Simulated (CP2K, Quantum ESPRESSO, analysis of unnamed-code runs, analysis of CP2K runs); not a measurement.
# Where K_I puts its levels in KI (Fm-3m) (CP2K), part 2 of 2

Question: at which Fermi levels does K_I in KI (Fm-3m) change its charge? Model: a cell of 64 host atoms with 1 I taken out and 1 K put in.

CP2K 2026.2; CP2K Gaussian and plane waves DFT, PBEsol, SR-DZVP basis, GTH potentials; charged supercells in a uniform background, point-charge correction with alignment at far sites; energies and band edges count from a defect-free reference that was run again at each level.

So far. Step 2 (Band edges): The gap at this level is 3.71 eV.

### Step 3. Relaxing each charge state (continued)

Level of this step: CP2K Gaussian and plane waves DFT, PBEsol, SR-DZVP basis, GTH potentials; relaxation of all atoms of a defect supercell (CP2K).

Electrostatic potential energy in the ac plane at fractional y = 0.499, through the centre, with atoms of K and I within 0.45 Å of it. With pseudopotentials it is smooth inside the atoms' cores, unlike the true potential.

Values in eV, 13 rows by 16 columns, each cell a mean:
```
-33   2   3 -30 -45   0   3 -21 -35   1   3 -29 -41   0   3 -22
  3   5   5   3   2   5   5   4   3   5   5   4   3   5   5   4
-36   1   3 -33 -45   1   3 -26 -34   2   3 -21 -30   2   3 -25
-65  -2   3 -27 -39   1   2 -50 -63  -1   3 -38 -54   0   2 -47
  1   5   5   3   3   5   5   2   1   5   5   3   2   5   5   2
 -5   4   4  -4  -7   3   4  -2 -13   1   4 -10 -15   3   3 -10
-46   2   1 -51 -74  -1   3 -25 -92  -7   1 -59 -79  -3  -1 -76
  0   4   4  -2  -4   3   5   2  -2   3   5  -3  -5   4   4  -2
 -3   4   5   3   2   4   5  -1  -3   4   5   1   0   4   5  -1
-80  -4   3 -35 -53   0   1 -58 -77  -2   2 -47 -69   0   2 -54
-19   2   3 -21 -34   1   4 -12 -18   3   4  -9 -15   3   4 -11
  3   5   5   2   1   5   5   3   3   5   5   3   2   5   5   3
-52   0   2 -41 -59  -2   3 -33 -54   0   2 -43 -60  -1   3 -36
```
Columns run along a (14.2 Å; values clipped at the 3rd and 97th percentile), rows up along c (14.2 Å). Atoms in or near the plane, at fractional coordinates: K at (0.00, 0.00), K at (0.25, 0.23), I at (0.00, 0.25), I at (0.25, 0.00), K at (0.98, 0.50), K at (0.25, 0.76), I at (0.00, 0.75), K at (0.25, 0.50), K at (0.50, 0.00), K at (0.75, 0.25), I at (0.50, 0.25), I at (0.75, 0.00), K at (0.52, 0.50), K at (0.75, 0.75) and more.

Valence density in the ac plane at fractional y = 0.499, through the centre, with atoms of K and I within 0.45 Å of it. It is the smooth field of the valence electrons, not physical close to the nuclei.

Ten steps, logarithmic in the rise over the least value, from '0' (0.0 e/Å³) to '9' (3.2 e/Å³), each cell a mean:
```
9973124565456532248999741246654665312589
6531012456665320014565310124566553200245
2110000123332100001121100001233321000012
4432100134432000123444321000122210001234
6654211479986211356666542113688752013566
2565322699898422466325653226998974124664
4665311479986212466546653125899973124665
6553200124432001245665532002456531012456
3321000000000000122333210000122110000123
2100000012211000001222200012344432100122
7531001357764200014788641235666654212578
9852002589997410137999963246642565324898
9851002589997310026999853246654665324799
5420001246764100013566421124566553211356
2110000011110000001222100001233321000112
4432100001100000123444321000122210001234
6654210135553101356666542113678742013566
2565322489997312466325653225999974124664
4665322599898412466556653125899973124565
6553211368875201245665532002466531012456
3321000123331000012333210000122110000123
2210001234443210001222100012344432100012
8742013466665421135787521135666654211367
9974124664256532258999842246642565322699
```
Columns run along a (14.2 Å), rows up along c (14.2 Å). Atoms in or near the plane, at fractional coordinates: K at (0.00, 0.00), K at (0.25, 0.23), I at (0.00, 0.25), I at (0.25, 0.00), K at (0.98, 0.50), K at (0.25, 0.76), I at (0.00, 0.75), K at (0.25, 0.50), K at (0.50, 0.00), K at (0.75, 0.25), I at (0.50, 0.25), I at (0.75, 0.00), K at (0.52, 0.50), K at (0.75, 0.75) and more.

The states that were run, at the zone centre alone, on 1 thread of Arm Neoverse V2, shared host:

| charge | moment (μB) | outcome | structures computed | largest displacement of a host atom from its site (Å) | lowest empty less highest filled level (eV) |
| --- | --- | --- | --- | --- | --- |
| +1 | 1 | crashed | - | - | - |
| 0 | 0 | converged | 5 | 0.26 | 0.96 |
| +2 | 0 | converged | 6 | 0.40 | 2.57 |

Against the host's sites the lattice moves most at charge +2 (0.40 Å); the smallest move among the states is 0.26 Å.

### Step 4. Corrections and levels

A charged cell interacts with its images and the background. The point-charge term, screened by the static dielectric constant, takes that out, and the potential far from the defect is aligned with the host's. Chemical potentials: I (solid I2 (Cmce)) and K (bcc), run alike.

By state, in eV; the first energy still holds the atoms taken out or put in:

| charge | moment (μB) | energy over the host, electrons at the valence top | point-charge term | potential shift at far sites | its spread | correction |
| --- | --- | --- | --- | --- | --- | --- |
| 0 | 0 | -451.673 | 0.000 | - | - | 0.000 |
| +2 | 0 | -457.309 | 1.047 | -0.070 | 0.041 | 0.906 |

Potentials at atomic sites for charge +2, some of the atoms; distances and the model charge refer to the site on which the defect was built:

| atom | distance from that site (Å) | potential less the host's (eV) | point-charge model (eV) |
| --- | --- | --- | --- |
| K19 | 3.897 | -0.214 | -0.360 |
| I8 | 4.719 | -0.050 | -0.143 |
| I24 | 4.784 | -0.026 | -0.130 |
| K34 | 6.128 | 0.175 | 0.073 |
| K58 | 6.197 | 0.180 | 0.080 |
| K4 | 7.903 | 0.018 | 0.132 |
| K44 | 7.919 | 0.016 | 0.131 |
| I6 | 8.607 | 0.167 | 0.194 |
| I13 | 8.641 | 0.172 | 0.195 |
| I47 | 9.986 | 0.084 | 0.215 |
| K52 | 10.606 | 0.208 | 0.257 |

Over the charge states the far sites scatter by a standard deviation of up to 0.04 eV about the model once its mean shift is taken off, which is the uncertainty of the alignment.

Limit set by the element alone; other compounds of these elements are not counted. Chemical potentials from the elements' reference states: I 0.00 eV, K -3.04 eV. Formation energies (I-rich), with the Fermi level at the valence top and at the conduction bottom (gap 3.71 eV):

| charge | at valence top (eV) | at conduction bottom (eV) | correction included (eV) |
| --- | --- | --- | --- |
| +2 | 2.41 | 9.84 | 0.91 |
| 0 | 7.14 | 7.14 | 0.00 |

Fermi level (eV), lowest formation energy (eV) and a bar from the least value:
```
     0.00       2.41 
     0.34       3.09 ####
     0.67       3.76 #########
     1.01       4.44 #############
     1.35       5.11 #################
     1.69       5.78 #####################
     2.03       6.47 ##########################
     2.36       7.14 ##############################
     2.70       7.14 ##############################
     3.04       7.14 ##############################
     3.37       7.14 ##############################
     3.71       7.14 ##############################
```

Limit set by the element alone; other compounds of these elements are not counted. Chemical potentials from the elements' reference states: K 0.00 eV, I -3.04 eV. Formation energies (K-rich), with the Fermi level at the valence top and at the conduction bottom (gap 3.71 eV):

| charge | at valence top (eV) | at conduction bottom (eV) | correction included (eV) |
| --- | --- | --- | --- |
| +2 | -3.67 | 3.75 | 0.91 |
| 0 | 1.06 | 1.06 | 0.00 |

```json
{"Fermi level (eV)": "0.00", "lowest formation energy (eV)": "-3.67"}
{"Fermi level (eV)": "0.34", "lowest formation energy (eV)": "-2.99"}
{"Fermi level (eV)": "0.67", "lowest formation energy (eV)": "-2.32"}
{"Fermi level (eV)": "1.01", "lowest formation energy (eV)": "-1.65"}
{"Fermi level (eV)": "1.35", "lowest formation energy (eV)": "-0.97"}
{"Fermi level (eV)": "1.69", "lowest formation energy (eV)": "-0.30"}
{"Fermi level (eV)": "2.03", "lowest formation energy (eV)": "0.38"}
{"Fermi level (eV)": "2.36", "lowest formation energy (eV)": "1.06"}
{"Fermi level (eV)": "2.70", "lowest formation energy (eV)": "1.06"}
{"Fermi level (eV)": "3.04", "lowest formation energy (eV)": "1.06"}
{"Fermi level (eV)": "3.37", "lowest formation energy (eV)": "1.06"}
{"Fermi level (eV)": "3.71", "lowest formation energy (eV)": "1.06"}
```

So at this level: (+2/0) at 2.36 eV (2.82 without the correction), in a gap of 3.71 eV. Charge +1 was not obtained, so a level that spans it is only the mean of those that it hides. At the zone centre alone a defect band is sampled at one point, which in cells of this size can move these levels by tenths of an eV or more.

Charge transition levels, in eV, zero at the valence-band top of the host:

|  | conduction bottom | valence top |
| --- | --- | --- |
| K_I | 3.71 | 0.00 |

|  | level | energy (eV) |
| --- | --- | --- |
| K_I | (+2/0) | 2.36 |

### Step 5. Summary of results

* gap of the host (CP2K, PBEsol): 3.71 eV
* level (plus 2/0), CP2K, PBEsol, SR-DZVP, Γ: 2.36 eV above the valence top

At the level trusted most (CP2K, PBEsol, SR-DZVP, Γ) the charge changes at 2.36 eV (+2/0) above the valence top, in a gap of 3.71 eV. Charge +1 was not obtained at that level, so a level that spans it is only the mean of the two that it hides, and no sign that this charge is unstable. Of the charges placed (0 and +2), the lowest changes at 2.36 eV (+2/0) above the valence top, in a gap of 3.71 eV. Run too, but set aside: CP2K, HSE06, UZH-DZVP, ADMM, Γ (with potassium this set-up gives total energies about 60 eV a K atom above the first level, unlike all other elements run alike, and the cause was not found). CP2K warns that the screened exchange reaches further than half the cell and that total energies may suffer; neither this nor the small auxiliary basis was tested against a larger cell or plane waves, so the hybrid's gap and levels are rough. Not obtained: charge +1 with moment 1 μB (crashed). The formation energy turns negative for some Fermi levels (K-rich), which would push the Fermi level away from there. Only the charges 0 and +2 were placed; others may be stable too. Limits: PBEsol makes the gap too small and tends to spread out bound carriers; spin–orbit coupling, which can matter with heavy atoms, is left out.

[Logs are printed without paths, hosts, clocks, repeated set-up lines and the standing remarks that a program may print on its own settings, such as how far it seeks lower states.]

[Hosts, paths, dates, database ids (printed as entryN), source tags and the programs' standing remarks are cut or masked in the printed files.]

[For some hosts the program warned that the k-mesh of the response run may be too coarse for force constants and the static dielectric constant; such warnings are not shown here.]

[Charge tables in the logs are Mulliken or Hirshfeld populations, whose sizes and signs can differ; where basis functions stand at a vacancy, SIESTA counts their charge against the missing atom's valence.]

[In relaxation paths of CP2K, step 0 can be the structure after the first move, since the trajectory file begins there, and the last row can be the final structure solved once more.]

[This study's Quantum ESPRESSO runs used version 7.5.]
